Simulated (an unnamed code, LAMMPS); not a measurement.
**F in place of O at several sites of amorphous ZrO2 at 4.68 g/cm^3 (84 atoms)**

Aim: make F in place of O at several sites of amorphous ZrO2 at 4.68 g/cm^3 (84 atoms), relax each, and compare their energies.

Method: Kohn-Sham DFT, PBE, PAW (set soft_2), plane waves, in the unnamed code.

## (1) Starting point

The cell holds 84 atoms: 28 Zr and 56 O. Cell: a = 10.697 Å, b = 10.697 Å, c = 10.697 Å, α = 90.0°, β = 90.0°, γ = 90.0°. 84 atoms (28 Zr, 56 O) placed at random at 4.68 g/cm³, melted at 5000 K for 10 ps at fixed volume with the Morse and Coulomb pair potential with partial charges (Pedone, Malavasi, Menziani, Cormack and Segre, J. Phys. Chem. B 110, 11780 (2006)). Quenched from 5000 K to 300 K at 50 K/ps and fixed volume, held 5 ps, then minimised at fixed cell.

What the set-up can't give: The quench rate of 50 K/ps far exceeds what a furnace or splat quench reaches, so expect more defects and frozen-in strain than in a real sample. The network of bonds at the start is that of the classical potential that made the cell, and needn't be the one that DFT or experiment would give. The Brillouin zone is sampled at Γ only, in a cell whose shortest periodic width is 11 Å.

## (2) Single point at the start

A single point comes first, to see the forces before anything moves.

Input file input.yaml:

```yaml
crystal:
  lattice:
    - [10.6975, 0.0, 0.0]
    - [0.0, 10.6975, 0.0]
    - [0.0, 0.0, 10.6975]
  atoms:
    - { symbol: Zr, position: [0.63243, 0.84661, 0.22217] }
    - { symbol: Zr, position: [0.32554, 0.21111, 0.33839] }
    - { symbol: Zr, position: [0.17848, 0.43031, 0.13816] }
    - { symbol: Zr, position: [0.69229, 0.20413, 0.24156] }
    - { symbol: Zr, position: [0.39927, 0.67899, 0.00163] }
    - { symbol: Zr, position: [0.27747, 0.15862, 0.90071] }
    - { symbol: Zr, position: [0.86182, 0.33898, 0.98066] }
    - { symbol: Zr, position: [0.49517, 0.97577, 0.47778] }
    - { symbol: Zr, position: [0.13054, 0.44962, 0.85456] }
    - { symbol: Zr, position: [0.91562, 0.67907, 0.99604] }
    - { symbol: Zr, position: [0.66264, 0.54525, 0.80078] }
    - { symbol: Zr, position: [0.18668, 0.95065, 0.54287] }
    - { symbol: Zr, position: [0.84665, 0.99308, 0.4921] }
    - { symbol: Zr, position: [0.00822, 0.16361, 0.28927] }
    - { symbol: Zr, position: [0.01549, 0.70255, 0.31498] }
    - { symbol: Zr, position: [0.15036, 0.92226, 0.15038] }
    - { symbol: Zr, position: [0.55189, 0.88888, 0.84131] }
    - { symbol: Zr, position: [0.37734, 0.38252, 0.65575] }
    - { symbol: Zr, position: [0.50294, 0.40687, 0.09287] }
    - { symbol: Zr, position: [0.15421, 0.46821, 0.45501] }
    - { symbol: Zr, position: [0.82975, 0.98253, 0.03494] }
    - { symbol: Zr, position: [0.58884, 0.19093, 0.86033] }
    - { symbol: Zr, position: [0.96774, 0.69779, 0.66017] }
    - { symbol: Zr, position: [0.95981, 0.02634, 0.7805] }
    - { symbol: Zr, position: [0.32928, 0.68761, 0.65226] }
    - { symbol: Zr, position: [0.33358, 0.7087, 0.30149] }
    - { symbol: Zr, position: [0.72249, 0.51681, 0.35599] }
    - { symbol: Zr, position: [0.85478, 0.34103, 0.64643] }
    - { symbol: O, position: [0.97254, 0.01125, 0.16863] }
    - { symbol: O, position: [0.1699, 0.57185, 0.27739] }
    - { symbol: O, position: [0.82807, 0.14701, 0.37025] }
    - { symbol: O, position: [0.0151, 0.47693, 0.03623] }
    - { symbol: O, position: [0.62961, 0.3918, 0.2432] }
    - { symbol: O, position: [0.36174, 0.84834, 0.55006] }
    - { symbol: O, position: [0.92953, 0.87473, 0.90686] }
    - { symbol: O, position: [0.85913, 0.13635, 0.64862] }
    - { symbol: O, position: [0.82293, 0.55865, 0.678] }
    - { symbol: O, position: [0.16726, 0.29467, 0.9983] }
    - { symbol: O, position: [0.5353, 0.818, 0.03871] }
    - { symbol: O, position: [0.13893, 0.04139, 0.71231] }
    - { symbol: O, position: [0.31213, 0.60784, 0.46986] }
    - { symbol: O, position: [0.39738, 0.75716, 0.82218] }
    - { symbol: O, position: [0.69165, 0.02727, 0.16216] }
    - { symbol: O, position: [0.2588, 0.53536, 0.98288] }
    - { symbol: O, position: [0.52709, 0.53437, 0.94773] }
    - { symbol: O, position: [0.96485, 0.35889, 0.8107] }
    - { symbol: O, position: [0.43671, 0.27893, 0.95674] }
    - { symbol: O, position: [0.51613, 0.1571, 0.32954] }
    - { symbol: O, position: [0.56951, 0.95819, 0.65702] }
    - { symbol: O, position: [0.50343, 0.24875, 0.69636] }
    - { symbol: O, position: [0.90134, 0.13868, 0.93217] }
    - { symbol: O, position: [0.45537, 0.86401, 0.31348] }
    - { symbol: O, position: [0.66578, 0.27153, 0.03647] }
    - { symbol: O, position: [0.03999, 0.04717, 0.45208] }
    - { symbol: O, position: [0.74227, 0.39183, 0.49616] }
    - { symbol: O, position: [0.01954, 0.36612, 0.54686] }
    - { symbol: O, position: [0.8859, 0.56668, 0.27597] }
    - { symbol: O, position: [0.44117, 0.05061, 0.87475] }
    - { symbol: O, position: [0.03185, 0.61753, 0.49207] }
    - { symbol: O, position: [0.68872, 0.02222, 0.8966] }
    - { symbol: O, position: [0.67279, 0.94421, 0.40893] }
    - { symbol: O, position: [0.23302, 0.52148, 0.69212] }
    - { symbol: O, position: [0.32425, 0.07511, 0.47743] }
    - { symbol: O, position: [0.12324, 0.32622, 0.30261] }
    - { symbol: O, position: [0.17245, 0.82784, 0.34201] }
    - { symbol: O, position: [0.91124, 0.88659, 0.64803] }
    - { symbol: O, position: [0.14909, 0.78048, 0.64076] }
    - { symbol: O, position: [0.78736, 0.79905, 0.1019] }
    - { symbol: O, position: [0.87916, 0.26416, 0.16633] }
    - { symbol: O, position: [0.63352, 0.67776, 0.31859] }
    - { symbol: O, position: [0.78984, 0.53008, 0.95719] }
    - { symbol: O, position: [0.30899, 0.34828, 0.47886] }
    - { symbol: O, position: [0.0237, 0.62733, 0.83432] }
    - { symbol: O, position: [0.90284, 0.83002, 0.39873] }
    - { symbol: O, position: [0.19789, 0.09307, 0.24602] }
    - { symbol: O, position: [0.28866, 0.78555, 0.12294] }
    - { symbol: O, position: [0.34904, 0.34088, 0.19497] }
    - { symbol: O, position: [0.18375, 0.01578, 0.9866] }
    - { symbol: O, position: [0.03629, 0.75727, 0.12939] }
    - { symbol: O, position: [0.24811, 0.30189, 0.77296] }
    - { symbol: O, position: [0.71544, 0.34363, 0.80001] }
    - { symbol: O, position: [0.66924, 0.73712, 0.8128] }
    - { symbol: O, position: [0.48998, 0.53974, 0.68334] }
    - { symbol: O, position: [0.42405, 0.58188, 0.1739] }
kpoints:
  mp_grid: { grid: [1, 1, 1] }
hamiltonian:
  xc: pbe
scf:
  occupations: { method: fermi_dirac, width: 0.025 }
output:
  forces: true
```

The run is started by

```sh
$ dft run input.yaml --threads 4 --pin off --max-ram 8192MiB --backend cpu --events-out ev --progress --plain --runs-dir out
```

Numbers of over 12 decimals in the logs are rounded to 6 here.

Output:

```text
Engine: dft, x86_64-unknown-linux-gnu
Pseudopotentials: kind: paw
Pseudopotential: Zr, paw, valence charge 12, recommended cutoff 420 eV (normal), Zr.paw
Pseudopotential: O, paw, valence charge 6, recommended cutoff 420 eV (normal), O.paw
[... 5 lines on functional and potentials left out ...]
Crystal: 84 atoms, lattice volume = 1224.185 Å³
Basis set: ecut = 420 eV, 23847 PW (Γ), exchange–correlation on 144×144×144 points (8 copies of the dense FFT grid, shifted against one another)
Bands: 420, of which v1, the nominal top of the filled ones, is band 336 counted from 1 (335 counted from 0)
Symmetry: 1 space group operations
Space group: P1 (ITA 1), of the structure as read, at distance tolerance 1.1e-4 Å
k-points: 1
[... 5 lines on functional and potentials left out ...]
Initial density: superposition of atomic densities (neutral atoms: chi_scale 0, normalization atom), corrected by the library's trained network
Initial wavefunctions: pseudopotential atomic-orbital guess
Functional: x = pbe(κ = 0.804, μ = 0.219515), c = pbe(β = 0.066725)
SCF iter   1: F=—  HF=-149055.910989 eV  |F-HF|=—  |Δ(HF+E_count)|=         —  Δρ=4.01e-3  dr2=1.90e-1  ethr=1.77e-3  ⟨swp⟩=5.0  Hψ=1567  notcnv=0  defer=40
preconditioner: auto → Resta (q_TF=auto, 2.469 Å⁻¹)  ε∞=3.7  [insulator: Δε(μ)=3.111 eV  Ē_g=15.958 eV  σ=0.025 eV  W_gap=1.00  n_scr=304 (ndim 8)  ℏωp=26.3 eV  f_vac=0.100  D(μ)=0.00/eV (n_scr^D=0)  ε∞_Penn≈3.7]
SCF iter   2: F=—  HF=-149055.887859 eV  |F-HF|=—  |Δ(HF+E_count)|=   2.31e-2  Δρ=2.15e-3  dr2=3.08e-2  ethr=2.83e-5  ⟨swp⟩=2.0  Hψ=822  notcnv=0  defer=75
SCF iter   3: F=—  HF=-149055.890289 eV  |F-HF|=—  |Δ(HF+E_count)|=   2.43e-3  Δρ=9.81e-4  dr2=9.23e-3  ethr=4.59e-6  ⟨swp⟩=2.0  Hψ=568  notcnv=0  defer=44
automatic band count: iteration 3 solves 389 bands in place of 420: the levels show a gap, and the empty bands left out lie too high to hold charge; the band table lists the bands solved (type scf.n_extra_bands for more)
SCF iter   4: F=—  HF=-149055.892722 eV  |F-HF|=—  |Δ(HF+E_count)|=   2.43e-3  Δρ=2.73e-4  dr2=8.84e-4  ethr=1.37e-6  ⟨swp⟩=2.0  Hψ=528  notcnv=0  defer=44
SCF iter   5: F=—  HF=-149055.893317 eV  |F-HF|=—  |Δ(HF+E_count)|=   5.95e-4  Δρ=1.80e-4  dr2=3.79e-4  ethr=1.31e-7  ⟨swp⟩=2.0  Hψ=568  notcnv=0  defer=44
SCF iter   6: F=—  HF=-149055.893315 eV  |F-HF|=—  |Δ(HF+E_count)|=   1.78e-6  Δρ=6.03e-5  dr2=4.63e-5  ethr=5.63e-8  ⟨swp⟩=2.0  Hψ=568  notcnv=0  defer=44
SCF iter   7: F=—  HF=-149055.896222 eV  |F-HF|=—  |Δ(HF+E_count)|=   2.91e-3  Δρ=2.37e-5  dr2=8.23e-6  ethr=6.89e-9  ⟨swp⟩=2.0  Hψ=627  notcnv=0  defer=44
SCF iter   8: F=—  HF=-149055.896228 eV  |F-HF|=—  |Δ(HF+E_count)|=   5.82e-6  Δρ=1.55e-5  dr2=2.95e-6  ethr=1.22e-9  ⟨swp⟩=2.0  Hψ=569  notcnv=0  defer=44
SCF iter   9: F=—  HF=-149055.896229 eV  |F-HF|=—  |Δ(HF+E_count)|=   9.67e-7  Δρ=3.50e-6  dr2=2.41e-7  ethr=4.39e-10  ⟨swp⟩=2.0  Hψ=568  notcnv=0  defer=44
SCF iter  10: F=—  HF=-149055.896229 eV  |F-HF|=—  |Δ(HF+E_count)|=   3.29e-7  Δρ=3.10e-6  dr2=1.25e-7  ethr=1.49e-11  ⟨swp⟩=4.0  Hψ=1227  notcnv=0
SCF iter  11: F=-149055.896229 eV  HF=-149055.896229 eV  |F-HF|=4.83e-9  |Δ(HF+E_count)|=   2.03e-8  Δρ=9.37e-7  dr2=1.15e-8  ethr=1.49e-11  ⟨swp⟩=4.0  Hψ=962  notcnv=0
SCF 1 converged in 11 iterations: F = -149055.896229 eV  dr2 = 1.15e-8
  greatest PAW one-centre occupation: 0.995 electrons in one spin orbital (limit 2), on the Zr atom at site 17 (counted from 0), in its partial waves of l = 0
SCF converged after 11 iterations
Free energy (F): -149055.896229 eV
Harris-Foulkes:  -149055.896229 eV  (|F-HF|=4.83e-9)
Internal energy: -149055.896229 eV  (E = F + TS)
E sigma→0 (E₀):  -149055.896229 eV
Fermi energy:    9.211996 eV
--- Per-component energies (eV) ---
  E_band       = -4645.340596
  E_kinetic    = 19071.740350
  E_local      = -47441.669249  (includes V_loc(G=0)·N_el)
  E_nonlocal   = 4801.875127
  E_hartree    = 16869.813469
  E_xc         = -8672.528059
  E_vxc        = -10631.914300  (∫ρ·V_xc dr)
  E_paw        = -91515.461169  (= ΣΔE_a)
  E_vpaw       = -4185.134891  (= ΣTr[D̂ρ^β])
  E_aug_tail   = 0.137695  (compensation charges beyond the density's cutoff)
  E_ewald      = -42169.804393
  E_smearing   = -0.000000  (= −TS)
  E_closure    = 0.000000  (closes the sum)
  Σ components = -149055.896229   (vs F -149055.896229, Δ=0.00e0)
--- Forces (eV/Å), atoms counted from 1 ---
  atom   1  Zr    -0.23570491    -1.19237931     0.07091652
  atom   2  Zr     0.40467868    -0.35801381    -0.38366058
  atom   3  Zr     0.11645109    -0.01885042    -0.76154951
  atom   4  Zr     0.50005477    -0.77542262     0.14168922
  atom   5  Zr     0.22546015     0.50587391     0.39794767
  atom   6  Zr     0.28991596    -0.34514428     0.29936244
  atom   7  Zr    -0.23567204     0.17075569    -0.10915112
  atom   8  Zr     0.84883334    -0.39743461     1.28474950
  atom   9  Zr     0.29670285    -0.43228395    -0.07651382
  atom  10  Zr    -0.21033389     0.02931719     0.21288076
  atom  11  Zr     0.01720612     2.02033711    -0.32520898
  atom  12  Zr    -0.61104777     0.09740506     0.50165551
  atom  13  Zr    -0.05904523    -1.24855881    -0.78522641
  atom  14  Zr    -0.30616771    -0.39493149    -0.46843549
[...]
atom  83  O     -0.32493522    -0.24094129    -0.09478062
  atom  84  O      0.00023696     0.09494858     0.29258907
  max |Σ_I F_I| component: 4.48e-5 eV/Å
```

It took 96 s on 4 threads of Intel Xeon at 2.50GHz (Skylake/Cascade Lake), shared host; peak memory 1.7 GiB; 2 min of CPU time.

The r.m.s. force at the start is 0.48 eV/Å.

## (3) Relaxation

The atoms are relaxed in the fixed cell, aiming at the force tolerance of the input.

Input file input.yaml:

```yaml
crystal:
  lattice:
    - [10.6975, 0.0, 0.0]
    - [0.0, 10.6975, 0.0]
    - [0.0, 0.0, 10.6975]
  atoms:
    [... the 84 atom lines of step 2 ...]
kpoints:
  mp_grid: { grid: [1, 1, 1] }
hamiltonian:
  xc: pbe
scf:
  occupations: { method: fermi_dirac, width: 0.025 }
output:
  forces: true
relax:
  f_tol: 0.05
  max_steps: 150
```

Output:

```text
[...]
Crystal: 84 atoms, lattice volume = 1224.185 Å³
Basis set: ecut = 420 eV, 23847 PW (Γ), exchange–correlation on 144×144×144 points (8 copies of the dense FFT grid, shifted against one another)
Bands: 420, of which v1, the nominal top of the filled ones, is band 336 counted from 1 (335 counted from 0)
Symmetry: 1 space group operations
[...]
k-points: 1
[...]
SCF iter   1: F=—  HF=-149055.910989 eV  |F-HF|=—  |Δ(HF+E_count)|=         —  Δρ=4.01e-3  dr2=1.90e-1  ethr=1.77e-3  ⟨swp⟩=5.0  Hψ=1567  notcnv=0  defer=40
[...]
SCF iter   5: F=—  HF=-149055.896142 eV  |F-HF|=—  |Δ(HF+E_count)|=   5.96e-4  Δρ=1.78e-4  dr2=3.73e-4  ethr=1.31e-7  ⟨swp⟩=2.0  Hψ=643  notcnv=0  defer=75
SCF iter   6: F=-149055.896212 eV  HF=-149055.896167 eV  |F-HF|=4.55e-5  |Δ(HF+E_count)|=   2.47e-5  Δρ=6.01e-5  dr2=4.60e-5  ethr=9.30e-9  ⟨swp⟩=2.0  Hψ=1328  notcnv=0
SCF 1 converged in 6 iterations: F = -149055.896212 eV  dr2 = 4.60e-5
[...]
relax step   1: F+E_penalty+E_count = -149055.89621219 eV  Δ(F+E_penalty+E_count) = +0.000e0 eV  max|allowed force component| = 2.257e0 eV/Å  Δτ_max = 0.0000 Å  (6 SCF iters, dr2 threshold 6.25e-5 eV, accepted)
[...]
relax step   2: F+E_penalty+E_count = -149057.12629107 eV  Δ(F+E_penalty+E_count) = -1.230e0 eV  max|allowed force component| = 6.821e-1 eV/Å  Δτ_max = 0.1337 Å  (7 SCF iters, dr2 threshold 1.00e-4 eV, accepted)
[...]
relax step   3: F+E_penalty+E_count = -149057.54122349 eV  Δ(F+E_penalty+E_count) = -4.149e-1 eV  max|allowed force component| = 3.109e-1 eV/Å  Δτ_max = 0.0666 Å  (6 SCF iters, dr2 threshold 2.91e-5 eV, accepted)
relax step   4: F+E_penalty+E_count = -149057.84065657 eV  Δ(F+E_penalty+E_count) = -2.994e-1 eV  max|allowed force component| = 2.806e-1 eV/Å  Δτ_max = 0.2000 Å  (8 SCF iters, dr2 threshold 8.83e-6 eV, accepted)
relax step   5: F+E_penalty+E_count = -149057.89223245 eV  Δ(F+E_penalty+E_count) = -5.158e-2 eV  max|allowed force component| = 1.569e-1 eV/Å  Δτ_max = 0.2000 Å  (7 SCF iters, dr2 threshold 1.64e-5 eV, accepted)
relax step   6: F+E_penalty+E_count = -149057.88218337 eV  Δ(F+E_penalty+E_count) = +1.005e-2 eV  max|allowed force component| = 2.095e-1 eV/Å  Δτ_max = 0.2000 Å  (7 SCF iters, dr2 threshold 7.70e-6 eV, rejected (line search))
[...]
relax step   7: F+E_penalty+E_count = -149057.91224235 eV  Δ(F+E_penalty+E_count) = -2.001e-2 eV  max|allowed force component| = 3.218e-2 eV/Å  Δτ_max = 0.1000 Å  (10 SCF iters, accepted)
SCF converged after 10 iterations
Free energy (F): -149057.912242 eV
[...]
Internal energy: -149057.912242 eV  (E = F + TS)
E sigma→0 (E₀):  -149057.912242 eV
Fermi energy:    9.183893 eV
[...]
Σ components = -149057.912242   (vs F -149057.912242, Δ=0.00e0)
--- Forces (eV/Å), atoms counted from 1 ---
  atom   1  Zr     0.00071062    -0.01004830    -0.00324743
  atom   2  Zr    -0.00098925     0.00403488     0.00590519
  atom   3  Zr    -0.01473775     0.00224500     0.00879256
  atom   4  Zr    -0.01922407     0.00491439    -0.00704991
[...]
atom  84  O      0.01129870    -0.00904312    -0.00675488
  max |Σ_I F_I| component: 3.65e-5 eV/Å
--- Relaxed structure (7 steps of the walk, 6 accepted, 0 SCFs on fresh bases) ---
  F+E_penalty+E_count = -149057.91224235 eV   max|allowed force component| = 3.218e-2 eV/Å
  atoms:
    - { symbol: Zr, position: [0.637538, 0.836154, 0.215280] }
    - { symbol: Zr, position: [0.328223, 0.211080, 0.338190] }
    - { symbol: Zr, position: [0.175517, 0.437001, 0.140366] }
    - { symbol: Zr, position: [0.693473, 0.197119, 0.236429] }
[...]
- { symbol: O, position: [0.425068, 0.589135, 0.187397] }
```

Run time: 7.6 min. Hardware: 4 threads; peak memory 1.7 GiB; 10 min of CPU time.

The relaxation converged after 7 steps, 2.02 eV below its start, with a largest force component of 0.032 eV/Å.

## (4) Single point at the relaxed geometry

One more single point at the end of the walk gives the fuller output and checks the residual forces.

Input file input.yaml:

```yaml
crystal:
  lattice:
    - [10.6975, 0.0, 0.0]
    - [0.0, 10.6975, 0.0]
    - [0.0, 0.0, 10.6975]
  atoms:
    - { symbol: Zr, position: [0.63754, 0.83615, 0.21528] }
    - { symbol: Zr, position: [0.32822, 0.21108, 0.33819] }
    - { symbol: Zr, position: [0.17552, 0.437, 0.14037] }
    - { symbol: Zr, position: [0.69347, 0.19712, 0.23643] }
    - { symbol: Zr, position: [0.40013, 0.68628, 0.01265] }
    - { symbol: Zr, position: [0.28567, 0.16851, 0.91577] }
    [... 72 atom lines left out ...]
    - { symbol: O, position: [0.03665, 0.75431, 0.12735] }
    - { symbol: O, position: [0.25308, 0.30209, 0.78036] }
    - { symbol: O, position: [0.72928, 0.33734, 0.81282] }
    - { symbol: O, position: [0.66234, 0.7395, 0.81594] }
    - { symbol: O, position: [0.48657, 0.54006, 0.69303] }
    - { symbol: O, position: [0.42507, 0.58914, 0.1874] }
kpoints:
  mp_grid: { grid: [1, 1, 1] }
hamiltonian:
  xc: pbe
scf:
  occupations: { method: fermi_dirac, width: 0.025 }
output:
  forces: true
  stress: true
  populations: true
  dos:
    method: { smearing: { sigma: 0.08 } }
    de: 0.1
    projected: { site_lists: { O: [O], Zr: [Zr] } }
  eigenvalues: true
  write_density: true
  write_potential: true
  volumetric_format: npy
```

Output:

```text
[...]
Crystal: 84 atoms, lattice volume = 1224.185 Å³
Basis set: ecut = 420 eV, 23847 PW (Γ), exchange–correlation on 144×144×144 points (8 copies of the dense FFT grid, shifted against one another)
Bands: 420, of which v1, the nominal top of the filled ones, is band 336 counted from 1 (335 counted from 0)
Symmetry: 1 space group operations
[...]
k-points: 1
[...]
SCF iter   1: F=—  HF=-149057.922167 eV  |F-HF|=—  |Δ(HF+E_count)|=         —  Δρ=3.85e-3  dr2=1.76e-1  ethr=1.77e-3  ⟨swp⟩=5.0  Hψ=1581  notcnv=0  defer=36
[...]
SCF iter  10: F=-149057.912245 eV  HF=-149057.912245 eV  |F-HF|=9.14e-9  |Δ(HF+E_count)|=   1.56e-7  Δρ=1.51e-6  dr2=3.26e-8  ethr=1.49e-11  ⟨swp⟩=16.0  Hψ=3071  notcnv=0
SCF 1 converged in 10 iterations: F = -149057.912245 eV  dr2 = 3.26e-8
[...]
SCF converged after 10 iterations
Free energy (F): -149057.912245 eV
[...]
Internal energy: -149057.912245 eV  (E = F + TS)
E sigma→0 (E₀):  -149057.912245 eV
Fermi energy:    9.183959 eV
[...]
--- Forces (eV/Å), atoms counted from 1 ---
  atom   1  Zr     0.00061897    -0.00930188    -0.00329223
  atom   2  Zr    -0.00085183     0.00352699     0.00610748
  atom   3  Zr    -0.01562914     0.00317578     0.00751394
  atom   4  Zr    -0.01914552     0.00383544    -0.00740660
  atom   5  Zr    -0.01091422    -0.00297609     0.00104734
  atom   6  Zr    -0.00252231     0.02366197     0.00596719
  atom   7  Zr     0.00467366    -0.00404665    -0.00034230
  atom   8  Zr     0.00602379     0.00648141    -0.01131300
  atom   9  Zr    -0.00172082     0.00883681    -0.00411316
  atom  10  Zr     0.00995686    -0.00170727    -0.00035993
  atom  11  Zr    -0.01291878    -0.02426257    -0.00642861
  atom  12  Zr    -0.01649207     0.00890975     0.01131228
  atom  13  Zr     0.00046976     0.00267214     0.00177352
  atom  14  Zr    -0.00901749     0.02228197    -0.01041583
[...]
atom  83  O     -0.00177517     0.00611367    -0.00983401
  atom  84  O      0.01165126    -0.01025521    -0.00696639
  max |Σ_I F_I| component: 4.03e-5 eV/Å
--- Stress (GPa, compression-positive) ---
       -3.609325       0.333295       0.117110
        0.333295      -7.456795       0.873779
        0.117110       0.873779      -5.247447
  P = ⅓ Tr σ = -5.4379 GPa (-54.379 kbar)
--- Band table (eV) ---
[...]
--- Löwdin populations: 84 sites ---
  site symbol       q [e]
     0     Zr     10.4843
     1     Zr     10.5267
     2     Zr     10.5272
[...]
83      O      6.7049
  spilling = 0.004416 (of n_electrons = 672.000000)
```

The job ended after 2.1 min (4 threads; peak memory 1.7 GiB).

The run gave:

```yaml
free_energy: -149057.9122 eV
free_energy_per_atom: -1774.4990 eV/atom
scf_cycles: 10
pressure: -5.438 GPa
r_m_s_force_component: 0.00848 eV/Å
longest_force: 0.03461 eV/Å
fermi_energy: 9.184 eV
spacing_of_highest_filled_and_lowest_empty_level: 3.652 eV
spilling_of_the_projection: 0.004416
```

(Part 1 of 3 ends here.)

[Logs are printed without paths, hosts, clocks, repeated set-up lines and the standing remarks that a program may print on its own settings, such as how far it seeks lower states.]

[Hosts, paths, dates, database ids (printed as entryN), source tags and the programs' standing remarks are cut or masked in the printed files.]
